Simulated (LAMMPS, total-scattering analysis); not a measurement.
**Reading the total scattering of a disordered sample**

The sample: 90GeO2-3Al2O3-5Li2O-2CoO (mol %) (Ge 29.6, Al 2.0, Li 3.3, Co 0.7, O 64.5 atom %) at 300 K, zero pressure, ρ₀ = 0.0677 Å⁻³. The data come from classical molecular dynamics (LAMMPS) with the Morse and Coulomb pair potential with partial charges (Pedone, Malavasi, Menziani, Cormack and Segre, J. Phys. Chem. B 110, 11780 (2006)). The average runs over 8.0 ps of 602 atoms. It is rigid on the time of the run, a glass quenched from the melt; how it was made: 602 atoms placed at random at 3.58 g/cm^3, melted at 3500 K for 8 ps, cooled at 100 K/ps.

S(Q) is the Faber–Ziman total, Σ ci cj fi fj (Sij − 1)/⟨f⟩² + 1. Below 4 Å⁻¹ the partials are summed on the cell's own reciprocal vectors (from 0.30 Å⁻¹) and folded with a Gaussian of σ = 0.07 Å⁻¹; above it they are transforms of g(r) out to 10.3 Å, tapered over the last 40 %. X-rays take neutral-atom form factors, neutrons coherent lengths (Ge 8.185, Al 3.449, Li -1.93, Co 2.49, O 5.8037 fm). Absorption by Li is ignored. G(r) = 4πrρ₀[g(r) − 1] carries the resolution of a Lorch-windowed transform up to 22 Å⁻¹. The patterns are simulated, not measured. The potential has fixed partial charges and no three-body term, so angles and changes of cation coordination with composition are its weak points, and some glasses come out too dense.

```csv
Q (Å⁻¹),X-ray,neutron
0.6,-0.32,0.13
0.9,-0.23,0.22
1.2,0.08,0.45
1.5,1.06,1.14
1.8,1.66,1.39
2.1,1.17,0.82
2.4,0.88,0.48
2.7,0.52,0.61
3.0,0.37,0.69
3.3,0.49,0.70
3.6,0.72,0.85
3.9,1.06,0.97
4.2,1.61,1.21
4.5,1.64,1.44
4.8,1.23,1.54
5.1,0.80,1.27
5.4,0.72,0.95
5.7,0.93,0.83
6.0,1.09,0.76
6.3,1.03,0.71
6.6,0.82,0.71
6.9,0.72,0.83
7.2,0.84,1.04
7.5,1.06,1.19
7.8,1.21,1.21
8.1,1.30,1.19
8.4,1.20,1.14
8.7,0.97,1.04
9.0,0.86,0.96
9.3,0.90,0.94
9.6,0.98,0.94
9.9,1.00,0.92
10.2,0.95,0.88
10.5,0.89,0.87
10.8,0.90,0.92
11.1,0.98,1.02
11.4,1.10,1.11
11.7,1.17,1.17
12.0,1.15,1.15
```

G(r):

```
r (Å)  X-ray  neutron
  1.0  -0.81    -0.82
  1.1  -0.88    -0.95
  1.2  -0.86    -1.03
  1.3  -0.78    -1.02
  1.4  -1.03    -1.33
  1.5  -0.84    -0.97
  1.6   1.25     1.84
  1.7   3.54     4.85
  1.8   2.89     3.98
  1.9   0.26     0.49
  2.0  -1.24    -1.57
  2.1  -1.32    -1.75
  2.2  -1.40    -1.79
  2.3  -1.65    -1.97
  2.4  -1.76    -1.89
  2.5  -1.83    -1.49
  2.6  -1.80    -0.56
  2.7  -1.72     0.48
  2.8  -1.78     0.72
  2.9  -1.85     0.16
  3.0  -1.51    -0.50
  3.1  -0.36    -0.70
  3.2   1.73    -0.29
  3.3   3.51     0.22
  3.4   3.18     0.19
  3.5   1.08    -0.30
  3.6  -0.77    -0.66
  3.7  -1.26    -0.60
  3.8  -0.94    -0.31
  3.9  -0.57    -0.04
  4.0  -0.22     0.19
  4.1   0.14     0.43
  4.2   0.44     0.63
  4.3   0.67     0.76
  4.4   0.85     0.84
  4.5   0.93     0.83
  4.6   0.86     0.64
  4.7   0.63     0.33
  4.8   0.33     0.04
  4.9   0.03    -0.13
  5.0  -0.26    -0.16
  5.1  -0.40    -0.06
  5.2  -0.28     0.14
  5.3  -0.02     0.32
  5.4   0.14     0.34
  5.5   0.13     0.22
  5.6   0.04     0.03
  5.7  -0.03    -0.14
  5.8  -0.07    -0.26
  5.9  -0.10    -0.33
  6.0  -0.05    -0.34
```

**Question.** Which pairs make the maxima of G(r) below 4.5 Å, and what can the data say of the number of neighbours?

Each pair enters with the weight ci cj fi fj (2 − δij)/⟨f⟩², taking f = Z for X-rays at Q = 0: Ge–O 0.42 / 0.47; Ge–Ge 0.39 / 0.15; O–O 0.12 / 0.37; Ge–Al 0.02 / 0.01; Ge–Co 0.01 / 0.00; Al–O 0.01 / 0.01; Li–O 0.00 / -0.01; Ge–Li 0.01 / -0.01 (X-ray / neutron).

| radiation | maximum (Å) | G (Å⁻²) | pairs that make it (share of the curvature of G, each pair at the same resolution) |
| --- | --- | --- | --- |
| X-ray | 1.73 | 3.73 | Ge–O 99 % |
| X-ray | 3.34 | 3.70 | Ge–Ge 98 % |
| X-ray | 4.51 | 0.94 | Ge–O 77 %, Ge–Ge 18 % |
| neutron | 1.73 | 5.10 | Ge–O 98 % |
| neutron | 2.77 | 0.77 | O–O 98 % |
| neutron | 3.35 | 0.29 | Ge–Ge 98 % |
| neutron | 4.44 | 0.86 | Ge–O 95 % |

The first shell (Al–O, 1.72 Å) shares its range with Ge–O (1.73 Å) and Li–O (1.98 Å), so its area is a weighted sum. The maxima can be assigned, but 2 totals can't separate 15 partials, so the counts below come from the model itself.

From the coordinates:

| pair | first peak (Å) | g there | first minimum (Å) | g there | neighbours |
| --- | --- | --- | --- | --- | --- |
| Al–O | 1.72 | 12.1 | 2.54 | 0.06 | 4.1 O per Al, 0.1 Al per O |
| Ge–O | 1.73 | 20.1 | 2.22 | 0.04 | 4.1 O per Ge, 1.9 Ge per O |
| Li–O | 1.98 | 4.7 | 2.76 | 0.43 | 3.8 O per Li, 0.2 Li per O |
| O–O | 2.76 | 4.1 | 3.62 | 0.61 | 8.7 |
| Ge–Li | 3.12 | 2.7 | 3.96 | 0.68 | 0.7 Li per Ge, 6.0 Ge per Li |
| Ge–Al | 3.16 | 4.2 | 3.68 | 0.45 | 0.3 Al per Ge, 4.6 Ge per Al |
| Ge–Ge | 3.36 | 4.9 | 3.70 | 0.30 | 4.0 |

Bonded neighbours (only these pairs count: cutoffs Ge–O 2.22 Å, Al–O 2.54 Å, Li–O 2.76 Å): Ge: 4 92 %, 5 7.2 %, 6 0.6 %; Al: 4 88 %, 5 12 %; Li: 2 8.8 %, 3 26 %, 4 45 %, 5 18 %, 6 2.5 %; O: 1 0.9 %, 2 79 %, 3 20 %. For Li–O g doesn't fall to zero at the cutoff, so those shares hang on where it is put. Bridging oxygens per network former of four or fewer bonds: Ge: Q3 7.9 %, Q4 92 %; Al: Q3 9.5 %, Q4 90 %. Oxygen by network formers bound (Si, B, P, Ge and Al count): one 3.6 %, two 93 %, three or more 3.7 %. O–Ge–O peak at 106°, O–Al–O peak at 104° and Ge–O–Ge peak at 146°. These counts come from 4 frames.

Anions around each cation, with the position of the first peak: Li 3.8 (Li–O 1.98 Å, to 2.76 Å), Ge 4.1 (Ge–O 1.73 Å, to 2.22 Å) and Al 4.1 (Al–O 1.72 Å, to 2.54 Å). The weights that differ most between the probes (X-ray, neutron): O–O 0.12 and 0.37, Ge–Ge 0.39 and 0.15 and Ge–O 0.42 and 0.47.

The run (LAMMPS, dynamics of 27609 steps in all, Li10Al6Co2Ge89O194, 602 atoms) took 1.8 min on 1 thread of Arm Neoverse V1, shared host.

[Logs are printed without paths, hosts, clocks, repeated set-up lines and the standing remarks that a program may print on its own settings, such as how far it seeks lower states.]
